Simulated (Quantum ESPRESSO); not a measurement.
# Carriers in SiO2

How do electrons and holes move in SiO2? Find the band edges, their curvature and the transport coefficients against doping.

Program: Quantum ESPRESSO 7.5. Level of theory: DFT PBEsol, scalar-relativistic, plane waves, GBRV ultrasoft pseudopotentials. Results are calculated unless marked as measured.

### 1. The structure

Symmetry: Pbcn, No. 60, orthorhombic system. Conventional cell: a = 4.114 Å, b = 5.081 Å, c = 4.527 Å, α = 90.00°, β = 90.00°, γ = 90.00°. Nearest to Si lie 6 O at 1.78 to 1.84 Å. Nearest to O lie 3 Si at 1.78 to 1.84 Å. Farther neighbours and most contacts between anions are not listed.

### 2. A first look on a coarse mesh

A cheap first run: it tells metal from semiconductor and sets the mesh and the occupations of what follows.

Input file probe.in:

```
&CONTROL
  calculation = 'scf'
  prefix      = 'x'
  outdir      = './tmp'
  pseudo_dir  = './pseudo'
  tprnfor     = .true.
  tstress     = .true.
  verbosity   = 'high'
/
&SYSTEM
  ibrav       = 0
  nat         = 12
  ntyp        = 2
  ecutwfc     = 45.0
  ecutrho     = 270.0
  occupations = 'smearing'
  smearing    = 'gaussian'
  degauss     = 0.01
/
&ELECTRONS
  conv_thr         = 1.0d-07
  mixing_beta      = 0.7
  electron_maxstep = 100
/
ATOMIC_SPECIES
 Si     28.0850  Si.upf
 O      15.9990  O.upf
CELL_PARAMETERS angstrom
     4.114123000    0.000000000    0.000000000
     0.000000000    5.081248000    0.000000000
     0.000000000    0.000000000    4.527163000
ATOMIC_POSITIONS crystal
 Si     0.500000000   0.347689000   0.750000000
 Si     0.000000000   0.152311000   0.250000000
 Si     0.500000000   0.652311000   0.250000000
 Si     0.000000000   0.847689000   0.750000000
 O      0.269101000   0.617578000   0.579969000
 O      0.769101000   0.882422000   0.420031000
 O      0.230899000   0.882422000   0.079969000
 O      0.730899000   0.617578000   0.920031000
 O      0.269101000   0.382422000   0.079969000
 O      0.769101000   0.117578000   0.920031000
 O      0.230899000   0.117578000   0.579969000
 O      0.730899000   0.382422000   0.420031000
K_POINTS automatic
 4 4 4 0 0 0
```

On the command line:

```
$ OMP_NUM_THREADS=1 mpirun -n 8 pw.x -nk 8 -in probe.in > probe.out
```

Log:

```text
Program PWSCF v.7.5

     This program is part of the open-source Quantum ESPRESSO suite
     for quantum simulation of materials; please cite
         "P. Giannozzi et al., J. Phys.:Condens. Matter 21 395502 (2009);
         "P. Giannozzi et al., J. Phys.:Condens. Matter 29 465901 (2017);
         "P. Giannozzi et al., J. Chem. Phys. 152 154105 (2020);
     in publications or presentations arising from this work. More details at

     Message from routine setup:
     using ibrav=0 with symmetry is DISCOURAGED, use correct ibrav instead

     G-vector sticks info
     --------------------
     sticks:   dense  smooth     PW     G-vecs:    dense   smooth      PW
     Sum        1603    1073    325                47859    26057    4285

     Using Slab Decomposition

     bravais-lattice index     =            0
     lattice parameter (alat)  =       7.7746  a.u.
     unit-cell volume          =     638.6610 (a.u.)^3
     number of atoms/cell      =           12
     number of atomic types    =            2
     number of electrons       =        64.00
     number of Kohn-Sham states=           38
     kinetic-energy cutoff     =      45.0000  Ry
     charge density cutoff     =     270.0000  Ry
     scf convergence threshold =      1.0E-07
     mixing beta               =       0.7000
     number of iterations used =            8  plain     mixing
     Exchange-correlation= SLA  PW   PSX  PSC
                           (   1   4  10   8   0   0   0)

     celldm(1)=   7.774566  celldm(2)=   0.000000  celldm(3)=   0.000000
     celldm(4)=   0.000000  celldm(5)=   0.000000  celldm(6)=   0.000000

     crystal axes: (cart. coord. in units of alat)
               a(1) = (   1.000000   0.000000   0.000000 )
               a(2) = (   0.000000   1.235074   0.000000 )
               a(3) = (   0.000000   0.000000   1.100396 )

     reciprocal axes: (cart. coord. in units 2 pi/alat)
               b(1) = (  1.000000  0.000000  0.000000 )
               b(2) = (  0.000000  0.809668  0.000000 )
               b(3) = (  0.000000  0.000000  0.908764 )

     PseudoPot. # 1 for Si read from file:
     ./pseudo/Si.upf
     Pseudo is Ultrasoft + core correction, Zval =  4.0
     Using radial grid of  899 points,  6 beta functions with:
                l(1) =   0
                l(2) =   0
                l(3) =   1
                l(4) =   1
                l(5) =   2
                l(6) =   2
     Q(r) pseudized with  8 coefficients,  rinner =    0.900   0.900   0.900
                                                       0.900   0.900

     PseudoPot. # 2 for O  read from file:
     ./pseudo/O.upf
     Pseudo is Ultrasoft + core correction, Zval =  6.0
     Using radial grid of  737 points,  5 beta functions with:
                l(1) =   0
                l(2) =   0
                l(3) =   1
                l(4) =   1
                l(5) =   2
     Q(r) pseudized with  8 coefficients,  rinner =    0.900   0.900   0.900
                                                       0.900   0.900

     atomic species   valence    mass     pseudopotential
     Si                4.00    28.08500     Si( 1.00)
     O                 6.00    15.99900     O ( 1.00)

      8 Sym. Ops., with inversion, found ( 6 have fractional translation)

                                    s                        frac. trans.

      isym =  1     identity

 cryst.   s( 1) = (     1          0          0      )
                  (     0          1          0      )
                  (     0          0          1      )

 cart.    s( 1) = (  1.0000000  0.0000000  0.0000000 )
                  (  0.0000000  1.0000000  0.0000000 )
                  (  0.0000000  0.0000000  1.0000000 )

      isym =  2     180 deg rotation - cart. axis [0,0,1]

 cryst.   s( 2) = (    -1          0          0      )    f =(  0.5000000 )
                  (     0         -1          0      )       (  0.5000000 )
                  (     0          0          1      )       (  0.5000000 )

 cart.    s( 2) = ( -1.0000000  0.0000000  0.0000000 )    f =(  0.5000000 )
                  (  0.0000000 -1.0000000  0.0000000 )       (  0.6175372 )
                  (  0.0000000  0.0000000  1.0000000 )       (  0.5501978 )

      isym =  3     180 deg rotation - cart. axis [0,1,0]

 cryst.   s( 3) = (    -1          0          0      )    f =(  0.0000000 )
                  (     0          1          0      )       (  0.0000000 )
                  (     0          0         -1      )       (  0.5000000 )

 cart.    s( 3) = ( -1.0000000  0.0000000  0.0000000 )    f =(  0.0000000 )
                  (  0.0000000  1.0000000  0.0000000 )       (  0.0000000 )
                  (  0.0000000  0.0000000 -1.0000000 )       (  0.5501978 )

      isym =  4     180 deg rotation - cart. axis [1,0,0]

 cryst.   s( 4) = (     1          0          0      )    f =(  0.5000000 )
                  (     0         -1          0      )       (  0.5000000 )
                  (     0          0         -1      )       (  0.0000000 )

 cart.    s( 4) = (  1.0000000  0.0000000  0.0000000 )    f =(  0.5000000 )
                  (  0.0000000 -1.0000000  0.0000000 )       (  0.6175372 )
                  (  0.0000000  0.0000000 -1.0000000 )       (  0.0000000 )

      isym =  5     inversion

 cryst.   s( 5) = (    -1          0          0      )
                  (     0         -1          0      )
                  (     0          0         -1      )

 cart.    s( 5) = ( -1.0000000  0.0000000  0.0000000 )
                  (  0.0000000 -1.0000000  0.0000000 )
                  (  0.0000000  0.0000000 -1.0000000 )

      isym =  6     inv. 180 deg rotation - cart. axis [0,0,1]

 cryst.   s( 6) = (     1          0          0      )    f =(  0.5000000 )
                  (     0          1          0      )       (  0.5000000 )
                  (     0          0         -1      )       (  0.5000000 )

 cart.    s( 6) = (  1.0000000  0.0000000  0.0000000 )    f =(  0.5000000 )
                  (  0.0000000  1.0000000  0.0000000 )       (  0.6175372 )
                  (  0.0000000  0.0000000 -1.0000000 )       (  0.5501978 )

      isym =  7     inv. 180 deg rotation - cart. axis [0,1,0]

 cryst.   s( 7) = (     1          0          0      )    f =(  0.0000000 )
                  (     0         -1          0      )       (  0.0000000 )
                  (     0          0          1      )       (  0.5000000 )

 cart.    s( 7) = (  1.0000000  0.0000000  0.0000000 )    f =(  0.0000000 )
                  (  0.0000000 -1.0000000  0.0000000 )       (  0.0000000 )
[...]
k = 0.2500-0.4048 0.0000 (  3274 PWs)   bands (ev):

[...]
occupation numbers
[...]
k = 0.2500-0.4048 0.2272 (  3252 PWs)   bands (ev):

[...]
k = 0.2500-0.4048-0.4544 (  3248 PWs)   bands (ev):

[...]
k =-0.5000 0.0000 0.0000 (  3252 PWs)   bands (ev):

[...]
k =-0.5000 0.0000 0.2272 (  3268 PWs)   bands (ev):

[...]
occupation numbers
[...]
k =-0.5000 0.0000-0.4544 (  3248 PWs)   bands (ev):

[...]
occupation numbers
[...]
k =-0.5000 0.2024 0.0000 (  3238 PWs)   bands (ev):

[...]
occupation numbers
[...]
k =-0.5000 0.2024 0.2272 (  3254 PWs)   bands (ev):

[...]
occupation numbers
[...]
k =-0.5000 0.2024-0.4544 (  3272 PWs)   bands (ev):

[...]
occupation numbers
[...]
k =-0.5000-0.4048 0.0000 (  3264 PWs)   bands (ev):

[...]
occupation numbers
[...]
0.0000   0.0000   0.0000   0.0000   0.0000   0.0000

          k =-0.5000-0.4048 0.2272 (  3236 PWs)   bands (ev):

[...]
17.4725  17.4725  18.3880  18.3880  20.0545  20.0545

     occupation numbers
[...]
0.0000   0.0000   0.0000   0.0000   0.0000   0.0000

          k =-0.5000-0.4048-0.4544 (  3280 PWs)   bands (ev):

    -9.4962  -9.4962  -9.4962  -9.4962  -8.4715  -8.4715  -8.4715  -8.4715
     1.5573   1.5573   1.5573   1.5573   3.7415   3.7415   3.7415   3.7415
     4.8219   4.8219   4.8219   4.8219   6.8641   6.8641   6.8641   6.8641
     7.4413   7.4413   7.4413   7.4413   8.8611   8.8611   8.8611   8.8611
    17.7615  17.7615  17.7615  17.7615  20.7048  20.7048

     occupation numbers
     1.0000   1.0000   1.0000   1.0000   1.0000   1.0000   1.0000   1.0000
     1.0000   1.0000   1.0000   1.0000   1.0000   1.0000   1.0000   1.0000
     1.0000   1.0000   1.0000   1.0000   1.0000   1.0000   1.0000   1.0000
     1.0000   1.0000   1.0000   1.0000   1.0000   1.0000   1.0000   1.0000
     0.0000   0.0000   0.0000   0.0000   0.0000   0.0000

     the Fermi energy is    13.2211 ev

!    total energy              =    -297.29475994 Ry
     estimated scf accuracy    <       0.00000010 Ry
     smearing contrib. (-TS)   =      -0.00000000 Ry
     internal energy E=F+TS    =    -297.29475994 Ry

     The total energy is F=E-TS. E is the sum of the following terms:
     one-electron contribution =     -27.58392142 Ry
     hartree contribution      =      62.85419063 Ry
     xc contribution           =     -76.60928587 Ry
     ewald contribution        =    -255.95574328 Ry

     convergence has been achieved in   9 iterations

     Forces acting on atoms (cartesian axes, Ry/au):

     atom    1 type  1   force =     0.00000000    0.00168491   -0.00000000
     atom    2 type  1   force =     0.00000000   -0.00168491   -0.00000000
     atom    3 type  1   force =     0.00000000   -0.00168491   -0.00000000
     atom    4 type  1   force =     0.00000000    0.00168491   -0.00000000
     atom    5 type  2   force =     0.00138848   -0.00059596   -0.00021011
     atom    6 type  2   force =     0.00138848    0.00059596    0.00021011
     atom    7 type  2   force =    -0.00138848    0.00059596   -0.00021011
     atom    8 type  2   force =    -0.00138848   -0.00059596    0.00021011
     atom    9 type  2   force =     0.00138848    0.00059596   -0.00021011
     atom   10 type  2   force =     0.00138848   -0.00059596    0.00021011
     atom   11 type  2   force =    -0.00138848   -0.00059596   -0.00021011
     atom   12 type  2   force =    -0.00138848    0.00059596    0.00021011
     The non-local contrib.  to forces
     atom    1 type  1   force =    -0.00000000   -0.00562243    0.00000000
     atom    2 type  1   force =     0.00000000    0.00562243    0.00000000
     atom    3 type  1   force =     0.00000000    0.00562243    0.00000000
     atom    4 type  1   force =    -0.00000000   -0.00562243    0.00000000
[...]
The ionic contribution  to forces
[...]
The local contribution  to forces
[...]
The core correction contribution to forces
[...]
The Hubbard contrib.    to forces
[...]
The SCF correction term to forces
[...]
atom    5 type  2   force =     0.00004852    0.00000932   -0.00000571
     atom    6 type  2   force =     0.00004852   -0.00000932    0.00000571
     atom    7 type  2   force =    -0.00004852   -0.00000932   -0.00000571
     atom    8 type  2   force =    -0.00004852    0.00000932    0.00000571
     atom    9 type  2   force =     0.00004852   -0.00000932   -0.00000571
     atom   10 type  2   force =     0.00004852    0.00000932    0.00000571
     atom   11 type  2   force =    -0.00004852    0.00000932   -0.00000571
     atom   12 type  2   force =    -0.00004852   -0.00000932    0.00000571

     Total force =     0.005475     Total SCF correction =     0.000141

     Computing stress (Cartesian axis) and pressure

          total   stress  (Ry/bohr**3)                   (kbar)     P=      -65.24
  -0.00042824   0.00000000   0.00000000          -63.00        0.00        0.00
   0.00000000  -0.00044476   0.00000000            0.00      -65.43        0.00
   0.00000000   0.00000000  -0.00045750            0.00        0.00      -67.30

     kinetic stress (kbar)  20953.03      0.00      0.00
                                0.00  20710.33      0.00
                                0.00      0.00  20357.50

     local   stress (kbar)  -3203.45      0.00     -0.00
                                0.00  -3822.85      0.00
                               -0.00      0.00  -5448.20

     nonloc. stress (kbar)   3377.03      0.00      0.00
                                0.00   3350.92      0.00
                                0.00      0.00   3384.12

     hartree stress (kbar)   4761.98      0.00      0.00
                                0.00   4796.02     -0.00
                                0.00     -0.00   4919.43

     exc-cor stress (kbar)  -2944.74      0.00     -0.00
                                0.00  -2942.96     -0.00
                               -0.00     -0.00  -2939.99

     corecor stress (kbar)  -2182.20      0.00      0.00
                                0.00  -2179.15      0.00
                                0.00      0.00  -2187.35

     ewald   stress (kbar) -20824.66     -0.00      0.00
                               -0.00 -19977.73     -0.00
                                0.00     -0.00 -18152.82

     hubbard stress (kbar)      0.00      0.00      0.00
                                0.00      0.00      0.00
                                0.00      0.00      0.00

     DFT-D   stress (kbar)      0.00      0.00      0.00
[...]
XDM     stress (kbar)      0.00      0.00      0.00
[...]
dft-nl  stress (kbar)      0.00      0.00      0.00
                                0.00      0.00      0.00
                                0.00      0.00      0.00

     TS-vdW  stress (kbar)      0.00      0.00      0.00
                                0.00      0.00      0.00
                                0.00      0.00      0.00

     MDB     stress (kbar)      0.00      0.00      0.00
                                0.00      0.00      0.00
                                0.00      0.00      0.00

     3D-RISM stress (kbar)      0.00      0.00      0.00
                                0.00      0.00      0.00
                                0.00      0.00      0.00

     Writing all to output data dir ./tmp/x.save/ :
     XML data file, charge density, pseudopotentials, collected wavefunctions

   JOB DONE.
```

Elapsed: 15 s, on 8 MPI ranks of Arm Neoverse V1, shared host; peak memory 0.1 GiB; 1.9 min of CPU time.

A gap read on the k-mesh alone can miss the band edges.

Numbers from this step:

| Quantity | Value |
| --- | --- |
| free energy | -4044.9013 eV |
| energy per atom | -337.0751 eV |
| volume per atom | 7.887 Å³ |
| pressure | -6.524 GPa |
| gap on the ground-state mesh | 5.275 eV |

The cell starts stretched (-6.5 GPa), and the mesh shows a gap of 5.28 eV.

(Part 1 of 8 ends here.)

[Launcher and loader lines and one remark on files are left out of these logs.]

[Logs are printed without paths, hosts, clocks, repeated set-up lines and the standing remarks that a program may print on its own settings, such as how far it seeks lower states.]

[Hosts, paths, dates, database ids (printed as entryN), source tags and the programs' standing remarks are cut or masked in the printed files.]
